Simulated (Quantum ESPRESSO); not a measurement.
# Band extrema and thermoelectric coefficients of CaS (Oldhamite), part 3 of 4

Aim: where do the bands of CaS (Oldhamite) have their extrema, how heavy are electrons and holes, and what Seebeck coefficient follows?

Quantum ESPRESSO 7.5; DFT PBE, scalar-relativistic, plane waves, GBRV ultrasoft pseudopotentials.

So far, gap on the ground-state mesh (eV): step 2 (a first look on a coarse mesh) 2.35; step 3 (ground state) 2.35.

The database entry behind the starting cell differs from later determinations by our own check (0.1 to 0.3 % short, probably kX units), so it need not match the best structure at ambient conditions.

## 4. Bands over the whole zone

Transport needs the bands over the whole zone. They are solved at fixed density on 20×20×20 points, with empty bands.

File nscf.in:

```
&CONTROL
  verbosity = 'high'
  calculation = 'nscf'
  prefix      = 'x'
  outdir      = './tmp'
  pseudo_dir  = './pseudo'
/
&SYSTEM
  nbnd = 16
  ibrav       = 0
  nat         = 2
  ntyp        = 2
  ecutwfc     = 40.0
  ecutrho     = 240.0
  occupations = 'fixed'
/
&ELECTRONS
  diago_full_acc = .true.
  diago_thr_init = 1.0d-9
  conv_thr         = 1.0d-12
  mixing_beta      = 0.7
  electron_maxstep = 100
/
ATOMIC_SPECIES
 Ca     40.0780  Ca.upf
 S      32.0600  S.upf
CELL_PARAMETERS angstrom
     0.000000000    2.843000000    2.843000000
     2.843000000    0.000000000    2.843000000
     2.843000000    2.843000000    0.000000000
ATOMIC_POSITIONS crystal
 Ca     0.000000000   0.000000000   0.000000000
 S      0.500000000   0.500000000   0.500000000
K_POINTS automatic
 20 20 20 0 0 0
```

Started as:

```bash
> OMP_NUM_THREADS=1 mpirun -n 4 pw.x -nk 4 -in nscf.in > nscf.out
```

Output:

```text
[banner, memory and clock lines left out]
Program PWSCF v.7.5

     Atomic positions and unit cell read from directory:
     ./tmp/x.save/

     Message from routine setup:
     using ibrav=0 with symmetry is DISCOURAGED, use correct ibrav instead

     G-vector sticks info

     bravais-lattice index     =            0
     lattice parameter (alat)  =       7.5979  a.u.
     unit-cell volume          =     310.1396 (a.u.)^3
     number of atoms/cell      =            2
     number of atomic types    =            2
     number of electrons       =        16.00
     number of Kohn-Sham states=           16
     kinetic-energy cutoff     =      40.0000  Ry
     charge density cutoff     =     240.0000  Ry
     Exchange-correlation=  SLA  PW   PBX  PBC
                           (   1   4   3   4   0   0   0)

     celldm(1)=   7.597850  celldm(2)=   0.000000  celldm(3)=   0.000000
     celldm(4)=   0.000000  celldm(5)=   0.000000  celldm(6)=   0.000000

     crystal axes: (cart. coord. in units of alat)
               a(1) = (   0.000000   0.707107   0.707107 )
               a(2) = (   0.707107   0.000000   0.707107 )
               a(3) = (   0.707107   0.707107   0.000000 )

     reciprocal axes: (cart. coord. in units 2 pi/alat)
               b(1) = ( -0.707107  0.707107  0.707107 )
               b(2) = (  0.707107 -0.707107  0.707107 )
               b(3) = (  0.707107  0.707107 -0.707107 )

     PseudoPot. # 1 for Ca read from file:
     ./pseudo/Ca.upf
     Pseudo is Ultrasoft + core correction, Zval = 10.0
     Using radial grid of  845 points,  6 beta functions with:
                l(1) =   0
                l(2) =   0
                l(3) =   1
                l(4) =   1
                l(5) =   2
                l(6) =   2
     Q(r) pseudized with  8 coefficients,  rinner =    1.500   1.500   1.500
                                                       1.500   1.500

     PseudoPot. # 2 for S  read from file:
     ./pseudo/S.upf
     Pseudo is Ultrasoft + core correction, Zval =  6.0
     Using radial grid of  907 points,  6 beta functions with:
                l(1) =   0
                l(2) =   0
                l(3) =   1
                l(4) =   1
                l(5) =   2
                l(6) =   2
     Q(r) pseudized with  8 coefficients,  rinner =    1.300   1.300   1.300
                                                       1.300   1.300

     atomic species   valence    mass     pseudopotential
     Ca               10.00    40.07800     Ca( 1.00)
     S                 6.00    32.06000     S ( 1.00)

     48 Sym. Ops., with inversion, found

   Cartesian axes

     site n.     atom                  positions (alat units)
         1        Ca     tau(   1) = (   0.0000000   0.0000000   0.0000000  )
         2        S      tau(   2) = (   0.7071068   0.7071068   0.7071068  )

   Crystallographic axes

     site n.     atom                  positions (cryst. coord.)
         1        Ca     tau(   1) = (  0.0000000  0.0000000  0.0000000  )
         2        S      tau(   2) = (  0.5000000  0.5000000  0.5000000  )

     number of k points=   256
                       cart. coord. in units 2pi/alat
        k(    1) = (   0.0000000   0.0000000   0.0000000), wk =   0.0002500
        k(    2) = (   0.0353553   0.0353553  -0.0353553), wk =   0.0020000
        k(    3) = (   0.0707107   0.0707107  -0.0707107), wk =   0.0020000
        k(    4) = (   0.1060660   0.1060660  -0.1060660), wk =   0.0020000
        k(    5) = (   0.1414214   0.1414214  -0.1414214), wk =   0.0020000
        k(    6) = (   0.1767767   0.1767767  -0.1767767), wk =   0.0020000
        [...]

                       cryst. coord.
        k(    1) = (   0.0000000   0.0000000   0.0000000), wk =   0.0002500
        k(    2) = (  -0.0000000  -0.0000000   0.0500000), wk =   0.0020000
        k(    3) = (  -0.0000000  -0.0000000   0.1000000), wk =   0.0020000
        k(    4) = (   0.0000000   0.0000000   0.1500000), wk =   0.0020000
        k(    5) = (  -0.0000000  -0.0000000   0.2000000), wk =   0.0020000
        k(    6) = (   0.0000000   0.0000000   0.2500000), wk =   0.0020000
        [...]

     Dense  grid:    19579 G-vectors     FFT dimensions: (  40,  40,  40)

     Smooth grid:    10657 G-vectors     FFT dimensions: (  32,  32,  32)

     Dynamical RAM for                 wfc:       0.32 MB

     Dynamical RAM for     wfc (w. buffer):       0.32 MB

     Dynamical RAM for           str. fact:       0.60 MB

     Dynamical RAM for           local pot:       0.00 MB

     Dynamical RAM for          nlocal pot:       0.73 MB

     Dynamical RAM for                qrad:       2.49 MB

     Dynamical RAM for          rho,v,vnew:       2.36 MB

     Dynamical RAM for           G-vectors:       1.20 MB

     Dynamical RAM for          h,s,v(r/c):       0.05 MB

     Dynamical RAM for          <psi|beta>:       0.01 MB

     Dynamical RAM for                 psi:       0.65 MB

     Dynamical RAM for                hpsi:       0.65 MB

     Dynamical RAM for                spsi:       0.65 MB

     Dynamical RAM for      wfcinit/wfcrot:       0.65 MB

     Dynamical RAM for           addusdens:      14.19 MB

     Check: negative core charge=   -0.000001

     The potential is recalculated from file :
     ./tmp/x.save/charge-density

     Starting wfcs are   14 randomized atomic wfcs +    2 random wfcs

     Band Structure Calculation
     Davidson diagonalization with overlap

     Computing kpt #:     1  of    64 on this pool

     Computing kpt #:     2  of    64 on this pool

     Computing kpt #:     3  of    64 on this pool

     Computing kpt #:     4  of    64 on this pool

     Computing kpt #:     5  of    64 on this pool

     Computing kpt #:     6  of    64 on this pool

     Computing kpt #:     7  of    64 on this pool

     Computing kpt #:     8  of    64 on this pool

     Computing kpt #:     9  of    64 on this pool

     Computing kpt #:    10  of    64 on this pool

     Computing kpt #:    11  of    64 on this pool

     Computing kpt #:    12  of    64 on this pool

     Computing kpt #:    13  of    64 on this pool
     c_bands:  1 eigenvalues not converged

     Computing kpt #:    14  of    64 on this pool

     Computing kpt #:    15  of    64 on this pool

     Computing kpt #:    16  of    64 on this pool

[...]
Computing kpt #:    57  of    64 on this pool

     Computing kpt #:    58  of    64 on this pool

     Computing kpt #:    59  of    64 on this pool

     Computing kpt #:    60  of    64 on this pool

     Computing kpt #:    61  of    64 on this pool

     Computing kpt #:    62  of    64 on this pool

     Computing kpt #:    63  of    64 on this pool

     Computing kpt #:    64  of    64 on this pool

     ethr =  1.00E-09,  avg # of iterations = 35.1

     End of band structure calculation

          k = 0.0000 0.0000 0.0000 (  1363 PWs)   bands (ev):

   -33.1253 -14.1007 -14.1007 -14.1007  -5.2568   6.0777   6.0777   6.0777
    10.2439  10.2439  10.2439  10.2610  10.8372  10.8372  16.9422  19.1280

          k = 0.0354 0.0354-0.0354 (  1345 PWs)   bands (ev):

   -33.1250 -14.1049 -14.1010 -14.1010  -5.2389   5.9531   6.0376   6.0376
    10.2433  10.2832  10.2832  10.4017  10.9048  10.9048  16.9898  19.0590

          k = 0.0707 0.0707-0.0707 (  1327 PWs)   bands (ev):

   -33.1242 -14.1174 -14.1019 -14.1019  -5.1865   5.6269   5.9269   5.9269
    10.2401  10.3943  10.3943  10.7814  11.1029  11.1029  17.0716  18.9011

          k = 0.1061 0.1061-0.1061 (  1327 PWs)   bands (ev):

   -33.1229 -14.1366 -14.1034 -14.1034  -5.1035   5.1896   5.7685   5.7685
    10.2495  10.5651  10.5651  11.2995  11.4149  11.4149  17.0189  18.5693

     [... levels at further points cut ...]
          k =-0.7071 0.3536 0.0000 (  1316 PWs)   bands (ev):

   -33.1100 -14.1873 -14.1873 -14.1601  -4.5122   4.2908   4.2908   4.5243
    10.9090  10.9090  12.0870  12.5206  12.8893  15.4296  16.1817  16.3308

     highest occupied, lowest unoccupied level (ev):     6.0777    8.4324

     XML data file, pseudopotentials, collected wavefunctions
```

Run time: 11 s. Hardware: 4 MPI ranks of Intel Xeon Platinum 8488C (Sapphire Rapids), shared host; peak memory 0.08 GiB.

This step gave:

```
gap on the band mesh : 2.355 eV
```

## 5. Bands along a path

Eigenvalues along a path through the zone show the dispersion between the points of the mesh.

A path through the symmetry points, for the eye.

bands.in, as its differences from nscf.in of step 4:

```diff
@@ -2,3 +2,3 @@
   verbosity = 'high'
-  calculation = 'nscf'
+  calculation = 'bands'
   prefix      = 'x'
@@ -33,3 +33,12 @@
  S      0.500000000   0.500000000   0.500000000
-K_POINTS automatic
- 20 20 20 0 0 0
+K_POINTS crystal
+ 50
+   0.000000000  0.000000000  0.000000000 1
+   0.062500000  0.000000000  0.062500000 1
+   0.125000000  0.000000000  0.125000000 1
+   0.187500000  0.000000000  0.187500000 1
+   0.250000000  0.000000000  0.250000000 1
+   0.312500000  0.000000000  0.312500000 1
+   0.375000000  0.000000000  0.375000000 1
+   0.437500000  0.000000000  0.437500000 1
+      [... 42 more points cut here ...]
```

Started as:

```bash
> OMP_NUM_THREADS=1 mpirun -n 4 pw.x -nk 4 -in bands.in > bands.out
```

Output:

```text
[banner, memory and clock lines left out]
Program PWSCF v.7.5

     Atomic positions and unit cell read from directory:
     ./tmp/x.save/

     Message from routine setup:
     using ibrav=0 with symmetry is DISCOURAGED, use correct ibrav instead

     G-vector sticks info

     bravais-lattice index     =            0
     lattice parameter (alat)  =       7.5979  a.u.
     unit-cell volume          =     310.1396 (a.u.)^3
     number of atoms/cell      =            2
     number of atomic types    =            2
     number of electrons       =        16.00
     number of Kohn-Sham states=           16
     kinetic-energy cutoff     =      40.0000  Ry
     charge density cutoff     =     240.0000  Ry
     Exchange-correlation=  SLA  PW   PBX  PBC
                           (   1   4   3   4   0   0   0)

     celldm(1)=   7.597850  celldm(2)=   0.000000  celldm(3)=   0.000000
     celldm(4)=   0.000000  celldm(5)=   0.000000  celldm(6)=   0.000000

     crystal axes: (cart. coord. in units of alat)
               a(1) = (   0.000000   0.707107   0.707107 )
               a(2) = (   0.707107   0.000000   0.707107 )
               a(3) = (   0.707107   0.707107   0.000000 )

     reciprocal axes: (cart. coord. in units 2 pi/alat)
               b(1) = ( -0.707107  0.707107  0.707107 )
               b(2) = (  0.707107 -0.707107  0.707107 )
               b(3) = (  0.707107  0.707107 -0.707107 )

     PseudoPot. # 1 for Ca read from file:
     ./pseudo/Ca.upf
     Pseudo is Ultrasoft + core correction, Zval = 10.0
     Using radial grid of  845 points,  6 beta functions with:
                l(1) =   0
                l(2) =   0
                l(3) =   1
                l(4) =   1
                l(5) =   2
                l(6) =   2
     Q(r) pseudized with  8 coefficients,  rinner =    1.500   1.500   1.500
                                                       1.500   1.500

     PseudoPot. # 2 for S  read from file:
     ./pseudo/S.upf
     Pseudo is Ultrasoft + core correction, Zval =  6.0
     Using radial grid of  907 points,  6 beta functions with:
                l(1) =   0
                l(2) =   0
                l(3) =   1
                l(4) =   1
                l(5) =   2
                l(6) =   2
     Q(r) pseudized with  8 coefficients,  rinner =    1.300   1.300   1.300
                                                       1.300   1.300

     atomic species   valence    mass     pseudopotential
     Ca               10.00    40.07800     Ca( 1.00)
     S                 6.00    32.06000     S ( 1.00)

     48 Sym. Ops., with inversion, found

   Cartesian axes

     site n.     atom                  positions (alat units)
         1        Ca     tau(   1) = (   0.0000000   0.0000000   0.0000000  )
         2        S      tau(   2) = (   0.7071068   0.7071068   0.7071068  )

   Crystallographic axes

     site n.     atom                  positions (cryst. coord.)
         1        Ca     tau(   1) = (  0.0000000  0.0000000  0.0000000  )
         2        S      tau(   2) = (  0.5000000  0.5000000  0.5000000  )

     number of k points=    50
                       cart. coord. in units 2pi/alat
        k(    1) = (   0.0000000   0.0000000   0.0000000), wk =   0.0400000
        k(    2) = (   0.0000000   0.0883883   0.0000000), wk =   0.0400000
        k(    3) = (   0.0000000   0.1767767   0.0000000), wk =   0.0400000
        k(    4) = (  -0.0000000   0.2651650   0.0000000), wk =   0.0400000
        k(    5) = (   0.0000000   0.3535534   0.0000000), wk =   0.0400000
        k(    6) = (   0.0000000   0.4419417  -0.0000000), wk =   0.0400000
        [...]

                       cryst. coord.
        k(    1) = (   0.0000000   0.0000000   0.0000000), wk =   0.0400000
        k(    2) = (   0.0625000   0.0000000   0.0625000), wk =   0.0400000
        k(    3) = (   0.1250000   0.0000000   0.1250000), wk =   0.0400000
        k(    4) = (   0.1875000   0.0000000   0.1875000), wk =   0.0400000
        k(    5) = (   0.2500000   0.0000000   0.2500000), wk =   0.0400000
        k(    6) = (   0.3125000   0.0000000   0.3125000), wk =   0.0400000
        [...]

     Dense  grid:    19579 G-vectors     FFT dimensions: (  40,  40,  40)

     Smooth grid:    10657 G-vectors     FFT dimensions: (  32,  32,  32)

     Dynamical RAM for                 wfc:       0.32 MB

     Dynamical RAM for     wfc (w. buffer):       0.32 MB

     Dynamical RAM for           str. fact:       0.60 MB

     Dynamical RAM for           local pot:       0.00 MB

     Dynamical RAM for          nlocal pot:       0.73 MB

     Dynamical RAM for                qrad:       2.49 MB

     Dynamical RAM for          rho,v,vnew:       2.36 MB

     Dynamical RAM for           G-vectors:       1.20 MB

     Dynamical RAM for          h,s,v(r/c):       0.05 MB

     Dynamical RAM for          <psi|beta>:       0.01 MB

     Dynamical RAM for                 psi:       0.65 MB

     Dynamical RAM for                hpsi:       0.65 MB

     Dynamical RAM for                spsi:       0.65 MB

     Dynamical RAM for      wfcinit/wfcrot:       0.65 MB

     Dynamical RAM for           addusdens:      14.19 MB

     Check: negative core charge=   -0.000001

     The potential is recalculated from file :
     ./tmp/x.save/charge-density

     Starting wfcs are   14 randomized atomic wfcs +    2 random wfcs

     Band Structure Calculation
     Davidson diagonalization with overlap

     Computing kpt #:     1  of    13 on this pool

     Computing kpt #:     2  of    13 on this pool

     Computing kpt #:     3  of    13 on this pool

     Computing kpt #:     4  of    13 on this pool

     Computing kpt #:     5  of    13 on this pool

     Computing kpt #:     6  of    13 on this pool

     Computing kpt #:     7  of    13 on this pool

     Computing kpt #:     8  of    13 on this pool

     Computing kpt #:     9  of    13 on this pool

     Computing kpt #:    10  of    13 on this pool

     Computing kpt #:    11  of    13 on this pool

     Computing kpt #:    12  of    13 on this pool

     Computing kpt #:    13  of    13 on this pool

     ethr =  1.00E-09,  avg # of iterations = 32.3

     End of band structure calculation

          k = 0.0000 0.0000 0.0000 (  1363 PWs)   bands (ev):

   -33.1253 -14.1007 -14.1007 -14.1007  -5.2568   6.0777   6.0777   6.0777
    10.2439  10.2439  10.2439  10.2610  10.8372  10.8372  16.9422  19.1280

          k = 0.0000 0.0884 0.0000 (  1323 PWs)   bands (ev):

   -33.1247 -14.1071 -14.1025 -14.1025  -5.2201   5.7910   6.0204   6.0204
    10.1442  10.3952  10.3952  10.4475  10.8658  11.1315  17.0437  18.8960

          k = 0.0000 0.1768 0.0000 (  1323 PWs)   bands (ev):

   -33.1230 -14.1247 -14.1078 -14.1078  -5.1199   5.1810   5.8770   5.8770
     9.8824  10.6929  10.8073  10.8073  10.9486  12.0644  17.2726  18.3838

          k =-0.0000 0.2652 0.0000 (  1319 PWs)   bands (ev):

   -33.1205 -14.1489 -14.1158 -14.1158  -4.9827   4.5699   5.7037   5.7037
     9.5381  10.9638  11.0764  11.3805  11.3805  13.2953  17.4977  17.5020

     [... levels at further points cut ...]
          k = 0.0000 0.7071 0.0000 (  1298 PWs)   bands (ev):

   -33.1101 -14.2248 -14.1499 -14.1499  -4.6289   3.7935   5.2688   5.2688
     8.4324  11.6848  12.1226  12.8730  12.8807  12.8807  16.4687  17.9172

     XML data file, pseudopotentials, collected wavefunctions
```

The job ended after 3.5 s (4 MPI ranks; peak memory 0.08 GiB; 13 s of CPU time).

Electronic bands along the path, in eV, zero at the Fermi or highest occupied level of the dense run; v1 is the highest filled band, c1 the lowest empty one:

```csv
point,v3,v2,v1,c1,c2,c3,c4
Γ,0.00,0.00,0.00,4.17,4.17,4.17,4.18
halfway,-1.97,-0.53,-0.53,3.11,5.16,5.21,5.91
X,-2.28,-0.81,-0.81,2.35,5.61,6.04,6.79
halfway,-2.22,-1.19,-0.88,2.77,5.87,6.41,6.68
U,-2.04,-1.87,-1.02,3.68,6.32,6.44,6.44
jump to K,-2.04,-1.87,-1.02,3.68,6.32,6.44,6.44
halfway,-2.10,-0.90,-0.89,4.63,4.96,5.26,5.84
Γ,0.00,0.00,0.00,4.17,4.17,4.17,4.18
halfway,-1.83,-0.67,-0.67,4.29,4.98,4.98,6.19
L,-3.10,-1.16,-1.16,5.22,6.08,6.21,6.21
halfway,-2.64,-1.50,-1.17,4.99,5.31,6.45,6.77
W,-1.79,-1.79,-1.55,4.83,4.83,6.01,6.44
halfway,-2.16,-1.21,-1.20,3.16,5.83,6.33,6.61
X,-2.28,-0.81,-0.81,2.35,5.61,6.04,6.79
```

The electronic bands as a text plot (rows in eV, shown from -3.1 to 4.8 only):

```
    4.6 |+ ++              +    ++++++++   + +++
    4.3 |++                      ++++++++++++              +
    3.9 | +++                                               +
    3.6 |    +            +
    3.3 |                +                                   +
    3.0 |     ++        +                                     +
    2.6 |       +++    +                                       +
    2.3 |          ++++                                         +
    2.0 |
    1.6 |
    1.3 |
    1.0 |
    0.7 |
    0.3 |
    0.0 |**                          ****
   -0.3 | ****                     ***  ****
   -0.6 |     *******            **      ** *
   -1.0 |  **        ************  **        ****             ***
   -1.3 |              **     **           *     *********  **
   -1.6 |    *           *  **   **                   *******
   -2.0 |     **         ***    *           *            * **
   -2.3 |       *********  *  **             **        **    ****
   -2.6 |                   **                 *      *
   -2.9 |                                       ******
         Γ           X  U|K            Γ         L        W     X
```

On this path the gap is indirect, 2.35 eV, with the valence top at Γ and the conduction bottom at X. The least direct gap is 3.16 eV.

[end of part 3 of 4]

[Launcher and loader lines and one remark on files are left out of these logs.]

[Logs are printed without paths, hosts, clocks, repeated set-up lines and the standing remarks that a program may print on its own settings, such as how far it seeks lower states.]

[Hosts, paths, dates, database ids (printed as entryN), source tags and the programs' standing remarks are cut or masked in the printed files.]
